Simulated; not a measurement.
# InAs (F-43m): phonons up a ladder of methods, part 2 of 3

Which level is worth its cost for the vibrations of InAs (F-43m)?

DFT PBEsol, scalar-relativistic, plane waves, PAW; PAW set soft_1 (the session's first sound run).

So far. Step 3 (Relaxing to small forces for the phonons): The forces vanish by symmetry and the pressure is 0.008 GPa, within the tolerances set. The cell now holds 28.19 Å³/atom.

The database entry behind the starting cell differs from later determinations by our own check (about 0.4 % short), so it need not match the best structure at ambient conditions.

**4. Phonons at this level, cutoff 420 eV, level PBEsol, PAW; PAW set soft 1**

Phonons at the base level, against which the other rungs are read.

input.yaml reads:

```yaml
crystal:
  lattice:
    - [0.0, 3.0435397008, 3.0435397008]
    - [3.0435397008, 0.0, 3.0435397008]
    - [3.0435397008, 3.0435397008, 0.0]
  atoms:
    - { symbol: In, position: [0.0, 0.0, 0.0] }
    - { symbol: As, position: [0.25, 0.25, 0.25] }
kpoints:
  mp_grid: { grid: [12, 12, 12] }
hamiltonian:
  xc: pbesol
  pseudopotentials: { kind: paw, paw: { folder: soft_1 }, xc_functional: pbe }
scf:
  occupations: { method: methfessel_paxton, width: 0.2 }
output:
  eigenvalues: true
phonons:
  method: dfpt
```

Launch:

```console
> dft run input.yaml --threads 4 --pin off --max-ram 16384MiB --backend cpu --events-out ev --progress --plain --runs-dir out
```

Numbers of over 12 decimals in the logs are rounded to 6 here.

Output:

```text
zone centre: on kpoints.mp_grid the ground state, and the responses unless they are solved on pairs of k-points, stand on 163 of the mesh's 1728 k-points, reduced under 8 symmetry operations, with k and −k counted as one. Each operation leaves every solved displacement unchanged or reverses it
[...]
Crystal: 2 atoms, lattice volume = 56.385 Å³
Basis set: ecut = 420 eV, 1067 PW (Γ), exchange–correlation on 60×60×60 points (8 copies of the dense FFT grid, shifted against one another)
Bands: 18, of which v1, the nominal top of the filled ones, is band 14 counted from 1 (13 counted from 0)
Symmetry: 24 space group operations
k-points: 163 of 1728 (irreducible under 8 space group operations, time reversal used)
[...]
SCF iter   1: F=—  HF=-10338.986115 eV  |F-HF|=—  |Δ(HF+E_count)|=         —  Δρ=2.82e-2  dr2=3.59e-1  ethr=3.10e-3  ⟨swp⟩=5.2  Hψ=14832  notcnv=0
[...]
SCF iter  10: F=-10338.896389 eV  HF=-10338.896389 eV  |F-HF|=0.00e0  |Δ(HF+E_count)|=  2.18e-11  S|Δr|=    0.00e0  Δρ=2.31e-8  dr2=1.66e-13  ethr=1.00e-12  ⟨swp⟩=5.4  Hψ=11407  notcnv=0
SCF 1 converged in 10 iterations: F = -10338.896389 eV  dr2 = 1.66e-13
[...]
DFPT response loops at Γ: preconditioner auto → Kerker (q_TF=auto, 2.428 Å⁻¹) (partly filled bands, converged f_vac=0.092); β = 1.00, the filter's whole step (`scf.mixing.beta` (0.50) is not read by the response loops under this deck's `scf.mixing.preconditioner`; to damp them name `kerker` or `kerker_dos`, under which they read `scf.mixing.beta`, and type it under 1.00, their step now; both keys bind the ground state too); Broyden in place of MSR1
SCF converged after 10 iterations
[...]
Free energy (F): -10338.896389 eV
[...]
Internal energy: -10338.896832 eV  (E = F + TS)
E sigma→0 (E₀):  -10338.896500 eV
Entropy (-TS):   0.000443 eV (0.222 meV/atom)
Fermi energy:    7.321092 eV
[...]
--- Band table (eV; the first three rows and the last of 163) ---
  k-point 0: bands = [... 10 lower, -4.4882, 6.8893, 7.2772, 7.2772, 7.2772, 11.1364, 11.1364, 11.1364]
  k-point 1: bands = [... 10 lower, -4.4177, 5.9342, 7.1880, 7.1880, 7.9895, 11.1505, 11.2689, 11.2689]
  k-point 2: bands = [... 10 lower, -4.2139, 4.7377, 6.9710, 6.9710, 8.4038, 11.4897, 11.5721, 11.5721]
  k-point 162: bands = [... 10 lower, -2.4979, 1.6285, 4.3780, 4.4615, 11.3742, 11.4840, 12.1527, 13.2544]
--- Phonons (Γ-DFPT): 2 representative perturbations + reference, on 163 of 1728 k-points (Σ response iterations 6) ---
  k mesh reduced under 8 symmetry operations, with k and −k counted as one. Each operation leaves every solved displacement unchanged or reverses it
  ASR residual: 5.221e-5 → 0.000e0 eV/Å²; symmetrization residual: 1.405e-5 eV/Å²
  ASR residual per site (eV/Å²): 5.22e-5 4.18e-5
  Γ frequencies (cm⁻¹): 0.00 0.00 0.00 207.97 207.97 207.97
  non-analytic LO–TO correction: not included (Born effective charges unavailable; polar crystals: no LO–TO splitting at Γ)
```

Elapsed: 15 s, on 4 threads of Arm Neoverse V1, shared host; peak memory 0.76 GiB.

In the SCF lines HF is the Harris–Foulkes energy and dr2 the Hartree energy of the density residual, in eV; the loop may stop once dr2 is under the threshold and the program's other checks hold. Hψ counts applications of the Hamiltonian.

This step gave:

```yaml
sum_rule_residual_before_enforcement: 5.22e-5 eV/Å²
point_group: -43m
highest_optical_mode_at_the_zone_centre_no_lo_to_term: 208.0 cm⁻¹
lowest_optical_zone_centre_mode: 208.0 cm⁻¹
```

Patterns of degenerate modes are one choice out of their space. Modes at Γ, with each element's share of the kinetic energy:

```tsv
mode	frequency (cm⁻¹)	symmetry	In %	As %
1	0.0	acoustic	61	39
2	0.0	acoustic	61	39
3	0.0	acoustic	61	39
4	208.0	T2	39	61
5	208.0	T2	39	61
6	208.0	T2	39	61
```

Displacements in mode 4 (208.0 cm⁻¹), the largest set to 1:
```
In1 -0.65  0.00  0.00
As2  1.00  0.00  0.00
```

Acoustic zeros apart, the lowest mode solved is real, 208 cm⁻¹.

**5. Relaxation at the next level, cutoff 420 eV, level LDA, PAW; PAW set soft 1**

LDA is the simplest rung. It overbinds, so a smaller cell is to be expected. The cell is relaxed at this level first, starting from the base cell; the level goes from PBEsol, PAW; PAW set soft_1 to LDA, PAW; PAW set soft_1.

This step: DFT LDA, scalar-relativistic, plane waves, PAW; PAW set soft_1.

input.yaml, the sections that differ from step 4:

```yaml
hamiltonian:
  xc: lda
  pseudopotentials: { kind: paw, paw: { folder: soft_1 }, xc_functional: pbe }
output:
  forces: true
  stress: true
  eigenvalues: true
relax:
  adjacent_minimum: "off"
  f_tol: 0.001
  max_steps: 60
  cell: { stress_tol: 0.01 }
# crystal, kpoints, scf: as in step 4
# phonons: removed
```

Output:

```text
[...]
Crystal: 2 atoms, lattice volume = 56.385 Å³
Basis set: ecut = 420 eV, 1067 PW (Γ)
Bands: 18, of which v1, the nominal top of the filled ones, is band 14 counted from 1 (13 counted from 0)
Symmetry: 24 space group operations
[...]
k-points: 72 of 1728 (time reversal used)
[...]
k-point 71: bands = [... 10 lower, -2.3913, 1.6728, 4.4769, 4.5506, 11.6600, 11.7170, 12.3976, 13.4862]
--- Relaxed structure (4 steps of the walk, 4 accepted, 1 SCFs on fresh bases) ---
[...]
cell:  # Å, volume = 54.7004 Å³
    - [0, 3.012914, 3.012914]
    - [3.012914, 0, 3.012914]
    - [3.012914, 3.012914, 0]
  atoms:
    - { symbol: In, position: [0, 0, 0] }
    - { symbol: As, position: [0.25, 0.25, 0.25] }
[key lines of the parts left out:]
SCF converged after 5 iterations
Free energy (F): -10231.302167 eV
Fermi energy:    7.541885 eV
P = ⅓ Tr σ = -0.0029 GPa (-0.029 kbar)
```

It took 11 s on 4 threads; peak memory 0.42 GiB.

The steps of the relaxation:

```tsv
step	energy less that of the first step (eV)	largest force component (eV/Å)	pressure (GPa)	volume (Å³)
1	0.0000	0.0000	-1.70	56.39
2	-0.0081	0.0000	0.72	54.07
3	-0.0094	0.0000	-0.04	54.74
4	-0.0094	0.0000	0.00	54.70
5*	-0.0092	0.0000	0.00	54.70
```

Relaxation steps marked * repeat the geometry before them on a plane-wave basis chosen anew for their cell, so energy and pressure can jump there.

The run keeps the 24 symmetry operations that it works with, so distortions that break them were not tested.

```tsv
conventional cell, symmetrised	before	after	change
a (Å)	6.087	6.026	-1.0 %
b (Å)	6.087	6.026	-1.0 %
c (Å)	6.087	6.026	-1.0 %
volume (Å³/atom)	28.19	27.35	-3.0 %
```

The relaxed structure:

```xyz
2
Lattice="0.0000 3.0129 3.0129 3.0129 0.0000 3.0129 3.0129 3.0129 0.0000" Properties=species:S:1:pos:R:3 pbc="T T T"
In    0.0000    0.0000    0.0000
As    1.5065    1.5065    1.5065
```

Numbers from this step:

```yaml
pressure: -0.002881 GPa
volume_per_atom: 27.35 Å³
```

The volume is 27.35 Å³/atom, -3.0 % against the base level.

The cell shrank by 3.0 % in volume.

**6. Phonons at this level, cutoff 420 eV, level LDA, PAW; PAW set soft 1**

Phonons at this level's own cell.

input.yaml, the sections that differ from step 5:

```yaml
crystal:
  lattice:
    - [0.0, 3.0129142227, 3.0129142227]
    - [3.0129142227, 0.0, 3.0129142227]
    - [3.0129142227, 3.0129142227, 0.0]
  atoms:
    - { symbol: In, position: [0.0, 0.0, 0.0] }
    - { symbol: As, position: [0.25, 0.25, 0.25] }
output:
  eigenvalues: true
phonons:
  method: dfpt
# kpoints, hamiltonian, scf: as in step 5
# relax: removed
```

Output:

```text
[...]
Crystal: 2 atoms, lattice volume = 54.700 Å³
Basis set: ecut = 420 eV, 1067 PW (Γ), exchange–correlation on 60×60×60 points (8 copies of the dense FFT grid, shifted against one another)
Bands: 18, of which v1, the nominal top of the filled ones, is band 14 counted from 1 (13 counted from 0)
Symmetry: 24 space group operations
k-points: 163 of 1728 (irreducible under 8 space group operations, time reversal used)
[...]
k-point 1: bands = [... 10 lower, -4.4325, 6.1300, 7.4047, 7.4047, 8.2212, 11.3622, 11.4776, 11.4776]
  k-point 2: bands = [... 10 lower, -4.2171, 4.8972, 7.1760, 7.1760, 8.6237, 11.7281, 11.7919, 11.7919]
  k-point 162: bands = [... 10 lower, -2.3913, 1.6728, 4.4769, 4.5506, 11.6600, 11.7170, 12.3976, 13.4862]
[...]
ASR residual: 8.931e-5 → 0.000e0 eV/Å²; symmetrization residual: 1.604e-5 eV/Å²
  ASR residual per site (eV/Å²): 8.93e-5 4.55e-5
  Γ frequencies (cm⁻¹): 0.00 0.00 0.00 213.70 213.70 213.70
[...]
[key lines of the parts left out:]
SCF converged after 9 iterations
Free energy (F): -10231.302168 eV
Fermi energy:    7.541885 eV
```

It took 16 s on 4 threads; peak memory 0.73 GiB; 59 s of CPU time.

Patterns of degenerate modes are one choice out of their space. Modes at Γ, with each element's share of the kinetic energy:

```tsv
mode	frequency (cm⁻¹)	symmetry	In %	As %
1	0.0	acoustic	61	39
2	0.0	acoustic	61	39
3	0.0	acoustic	61	39
4	213.7	T2	39	61
5	213.7	T2	39	61
6	213.7	T2	39	61
```

The highest optical mode at the zone centre (no LO-TO term) is 213.7 cm⁻¹, +5.7 cm⁻¹ against the base run, at a volume -3.0 % from the base.

**7. Relaxation at the next level, cutoff 420 eV, level PBE, PAW; PAW set soft 1**

PBE is the common GGA; it tends to give cells a little large. The cell is relaxed at this level first, starting from the base cell; the level goes from PBEsol, PAW; PAW set soft_1 to PBE, PAW; PAW set soft_1.

This step: DFT PBE, scalar-relativistic, plane waves, PAW; PAW set soft_1.

input.yaml reads:

```yaml
crystal:
  lattice:
    - [0.0, 3.0435397008, 3.0435397008]
    - [3.0435397008, 0.0, 3.0435397008]
    - [3.0435397008, 3.0435397008, 0.0]
  atoms:
    - { symbol: In, position: [0.0, 0.0, 0.0] }
    - { symbol: As, position: [0.25, 0.25, 0.25] }
kpoints:
  mp_grid: { grid: [12, 12, 12] }
hamiltonian:
  xc: pbe
  pseudopotentials: { kind: paw, paw: { folder: soft_1 } }
scf:
  occupations: { method: methfessel_paxton, width: 0.2 }
output:
  forces: true
  stress: true
  eigenvalues: true
relax:
  adjacent_minimum: "off"
  f_tol: 0.001
  max_steps: 60
  cell: { stress_tol: 0.01 }
```

Output:

```text
[...]
Crystal: 2 atoms, lattice volume = 56.385 Å³
Basis set: ecut = 420 eV, 1067 PW (Γ), exchange–correlation on 60×60×60 points (8 copies of the dense FFT grid, shifted against one another)
Bands: 18, of which v1, the nominal top of the filled ones, is band 14 counted from 1 (13 counted from 0)
Symmetry: 24 space group operations
[...]
k-points: 72 of 1728 (time reversal used)
[...]
k-point 71: bands = [... 10 lower, -2.8702, 1.3800, 4.1321, 4.2256, 10.7213, 11.0750, 11.6189, 12.8597]
--- Relaxed structure (4 steps of the walk, 4 accepted, 1 SCFs on fresh bases) ---
[...]
cell:  # Å, volume = 59.1980 Å³
    - [0, 3.093326, 3.093326]
    - [3.093326, 0, 3.093326]
    - [3.093326, 3.093326, 0]
  atoms:
    - { symbol: In, position: [0, 0, 0] }
    - { symbol: As, position: [0.25, 0.25, 0.25] }
[key lines of the parts left out:]
SCF converged after 7 iterations
Free energy (F): -10454.544592 eV
Fermi energy:    6.848353 eV
P = ⅓ Tr σ = -0.0018 GPa (-0.018 kbar)
```

Run time: 11 s. Hardware: 4 threads; peak memory 0.44 GiB; 41 s of CPU time.

Step by step:

```tsv
step	energy less that of the first step (eV)	largest force component (eV/Å)	pressure (GPa)	volume (Å³)
1	0.0000	0.0000	2.65	56.39
2	-0.0194	0.0000	-0.74	60.14
3	-0.0217	0.0000	-0.07	59.28
4	-0.0217	0.0000	0.00	59.20
5*	-0.0222	0.0000	0.00	59.20
```

Relaxation steps marked * repeat the geometry before them on a plane-wave basis chosen anew for their cell, so energy and pressure can jump there.

The run keeps the 24 symmetry operations that it works with, so distortions that break them were not tested.

```tsv
conventional cell, symmetrised	before	after	change
a (Å)	6.087	6.187	+1.6 %
b (Å)	6.087	6.187	+1.6 %
c (Å)	6.087	6.187	+1.6 %
volume (Å³/atom)	28.19	29.60	+5.0 %
```

The relaxed structure:

```cif
data_structure
_symmetry_space_group_name_H-M 'P 1'
_symmetry_Int_Tables_number 1
_cell_length_a 4.3746
_cell_length_b 4.3746
_cell_length_c 4.3746
_cell_angle_alpha 60.000
_cell_angle_beta 60.000
_cell_angle_gamma 60.000
_cell_volume 59.20
loop_
_atom_site_label
_atom_site_type_symbol
_atom_site_fract_x
_atom_site_fract_y
_atom_site_fract_z
_atom_site_occupancy
In1 In 0.00000 0.00000 0.00000 1
As2 As 0.25000 0.25000 0.25000 1
```

The volume is 29.60 Å³/atom, +5.0 % against the base level.

The cell grew by 5.0 % in volume.

**8. Phonons at this level, cutoff 420 eV, level PBE, PAW; PAW set soft 1**

Phonons at this level's own cell.

input.yaml, the sections that differ from step 7:

```yaml
crystal:
  lattice:
    - [0.0, 3.0933257644, 3.0933257644]
    - [3.0933257644, 0.0, 3.0933257644]
    - [3.0933257644, 3.0933257644, 0.0]
  atoms:
    - { symbol: In, position: [0.0, 0.0, 0.0] }
    - { symbol: As, position: [0.25, 0.25, 0.25] }
output:
  eigenvalues: true
phonons:
  method: dfpt
# kpoints, hamiltonian, scf: as in step 7
# relax: removed
```

Output:

```text
[...]
Crystal: 2 atoms, lattice volume = 59.198 Å³
Basis set: ecut = 420 eV, 1139 PW (Γ), exchange–correlation on 60×60×60 points (8 copies of the dense FFT grid, shifted against one another)
Bands: 18, of which v1, the nominal top of the filled ones, is band 14 counted from 1 (13 counted from 0)
Symmetry: 24 space group operations
k-points: 163 of 1728 (irreducible under 8 space group operations, time reversal used)
[...]
k-point 1: bands = [... 10 lower, -4.5764, 5.4208, 6.7224, 6.7224, 7.4273, 10.6959, 10.8082, 10.8082]
  k-point 2: bands = [... 10 lower, -4.3922, 4.3035, 6.5241, 6.5241, 7.8505, 10.9983, 11.0933, 11.0933]
  k-point 162: bands = [... 10 lower, -2.8702, 1.3800, 4.1321, 4.2256, 10.7213, 11.0750, 11.6189, 12.8597]
[...]
ASR residual: 1.954e-5 → 0.000e0 eV/Å²; symmetrization residual: 9.521e-6 eV/Å²
  ASR residual per site (eV/Å²): 1.95e-5 3.08e-6
  Γ frequencies (cm⁻¹): 0.00 0.00 0.00 198.13 198.13 198.13
[...]
[key lines of the parts left out:]
SCF converged after 10 iterations
Free energy (F): -10454.544592 eV
Fermi energy:    6.848353 eV
```

Run time: 17 s. Hardware: 4 threads; peak memory 0.78 GiB.

Patterns of degenerate modes are one choice out of their space. Modes at Γ, with each element's share of the kinetic energy:

```tsv
mode	frequency (cm⁻¹)	symmetry	In %	As %
1	0.0	acoustic	61	39
2	0.0	acoustic	61	39
3	0.0	acoustic	61	39
4	198.1	T2	39	61
5	198.1	T2	39	61
6	198.1	T2	39	61
```

The highest optical mode at the zone centre (no LO-TO term) is 198.1 cm⁻¹, -9.8 cm⁻¹ against the base run, at a volume +5.0 % from the base.

**9. Relaxation at the next level, cutoff 420 eV, level PBE+D3(BJ), PAW; PAW set soft 1**

PBE is the common GGA; it tends to give cells a little large. A dispersion correction is added, which pulls weakly bound parts together and so changes the cell and the soft modes. The cell is relaxed at this level first, starting from the base cell; the level goes from PBEsol, PAW; PAW set soft_1 to PBE+D3(BJ), PAW; PAW set soft_1. More than one thing changes, so a shift can't be laid on one alone.

This step: DFT PBE+D3(BJ), scalar-relativistic, plane waves, PAW; PAW set soft_1.

input.yaml reads:

```yaml
crystal:
  lattice:
    - [0.0, 3.0435397008, 3.0435397008]
    - [3.0435397008, 0.0, 3.0435397008]
    - [3.0435397008, 3.0435397008, 0.0]
  atoms:
    - { symbol: In, position: [0.0, 0.0, 0.0] }
    - { symbol: As, position: [0.25, 0.25, 0.25] }
kpoints:
  mp_grid: { grid: [12, 12, 12] }
hamiltonian:
  xc: pbe
  dispersion: d3bj
  pseudopotentials: { kind: paw, paw: { folder: soft_1 } }
scf:
  occupations: { method: methfessel_paxton, width: 0.2 }
output:
  forces: true
  stress: true
  eigenvalues: true
relax:
  adjacent_minimum: "off"
  f_tol: 0.001
  max_steps: 60
  cell: { stress_tol: 0.01 }
```

Output:

```text
[...]
Crystal: 2 atoms, lattice volume = 56.385 Å³
Basis set: ecut = 420 eV, 1067 PW (Γ), exchange–correlation on 60×60×60 points (8 copies of the dense FFT grid, shifted against one another)
Bands: 18, of which v1, the nominal top of the filled ones, is band 14 counted from 1 (13 counted from 0)
Symmetry: 24 space group operations
[...]
k-points: 72 of 1728 (time reversal used)
[...]
k-point 71: bands = [... 10 lower, -2.4793, 1.7022, 4.4472, 4.5356, 11.3406, 11.5497, 12.1823, 13.3405]
--- Relaxed structure (3 steps of the walk, 3 accepted, 1 SCFs on fresh bases) ---
[...]
cell:  # Å, volume = 57.0606 Å³
    - [0, 3.055639, 3.055639]
    - [3.055639, 0, 3.055639]
    - [3.055639, 3.055639, 0]
  atoms:
    - { symbol: In, position: [0, 0, 0] }
    - { symbol: As, position: [0.25, 0.25, 0.25] }
[key lines of the parts left out:]
SCF converged after 6 iterations
Free energy (F): -10455.156196 eV
Fermi energy:    7.307286 eV
P = ⅓ Tr σ = -0.0042 GPa (-0.042 kbar)
```

It took 8.9 s on 4 threads; peak memory 0.43 GiB; 33 s of CPU time.

The steps of the relaxation:

```tsv
step	energy less that of the first step (eV)	largest force component (eV/Å)	pressure (GPa)	volume (Å³)
1	0.0000	0.0000	0.66	56.39
2	-0.0010	0.0000	-0.23	57.30
3	-0.0013	0.0000	0.00	57.06
4*	-0.0014	0.0000	0.00	57.06
```

Relaxation steps marked * repeat the geometry before them on a plane-wave basis chosen anew for their cell, so energy and pressure can jump there.

Forces are held to the 24 operations that the run works with; a distortion that breaks them can't arise in this run.

```tsv
conventional cell, symmetrised	before	after	change
a (Å)	6.087	6.111	+0.4 %
b (Å)	6.087	6.111	+0.4 %
c (Å)	6.087	6.111	+0.4 %
volume (Å³/atom)	28.19	28.53	+1.2 %
```

Final coordinates:

```xyz
2
Lattice="0.0000 3.0556 3.0556 3.0556 0.0000 3.0556 3.0556 3.0556 0.0000" Properties=species:S:1:pos:R:3 pbc="T T T"
In    0.0000    0.0000    0.0000
As    1.5278    1.5278    1.5278
```

The volume is 28.53 Å³/atom, +1.2 % against the base level.

**10. Phonons at this level, cutoff 420 eV, level PBE+D3(BJ), PAW; PAW set soft 1**

Phonons at this level's own cell.

input.yaml, the sections that differ from step 9:

```yaml
crystal:
  lattice:
    - [0.0, 3.0556390382, 3.0556390382]
    - [3.0556390382, 0.0, 3.0556390382]
    - [3.0556390382, 3.0556390382, 0.0]
  atoms:
    - { symbol: In, position: [0.0, 0.0, 0.0] }
    - { symbol: As, position: [0.25, 0.25, 0.25] }
output:
  eigenvalues: true
phonons:
  method: dfpt
# kpoints, hamiltonian, scf: as in step 9
# relax: removed
```

Output:

```text
[...]
Crystal: 2 atoms, lattice volume = 57.061 Å³
Basis set: ecut = 420 eV, 1139 PW (Γ), exchange–correlation on 60×60×60 points (8 copies of the dense FFT grid, shifted against one another)
Bands: 18, of which v1, the nominal top of the filled ones, is band 14 counted from 1 (13 counted from 0)
Symmetry: 24 space group operations
k-points: 163 of 1728 (irreducible under 8 space group operations, time reversal used)
[...]
ASR residual: 8.069e-5 → 0.000e0 eV/Å²; symmetrization residual: 9.321e-6 eV/Å²
  pairwise dispersion correction: d3bj (s6 = 1.0, s8 = 0.7875, a1 = 0.4289, a2_bohr = 4.4407), with the weights of each atom's references fixed at the reference crystal's, and the forces and stress that the weights' published response gives there kept as a pressure on the atom's counted neighbours (hamiltonian.dispersion)
  ASR residual per site (eV/Å²): 5.59e-5 8.07e-5
  Γ frequencies (cm⁻¹): 0.00 0.00 0.00 207.99 207.99 207.99
[...]
[key lines of the parts left out:]
SCF converged after 9 iterations
Free energy (F): -10455.156196 eV
Fermi energy:    7.307285 eV
```

Run time: 16 s. Hardware: 4 threads; peak memory 0.77 GiB; 60 s of CPU time.

The highest optical mode at the zone centre (no LO-TO term) is 208.0 cm⁻¹, +0.0 cm⁻¹ against the base run, at a volume +1.2 % from the base.

(Continued in part 3 of 3.)

[Logs are printed without paths, hosts, clocks, repeated set-up lines and the standing remarks that a program may print on its own settings, such as how far it seeks lower states.]

[Hosts, paths, dates, database ids (printed as entryN), source tags and the programs' standing remarks are cut or masked in the printed files.]
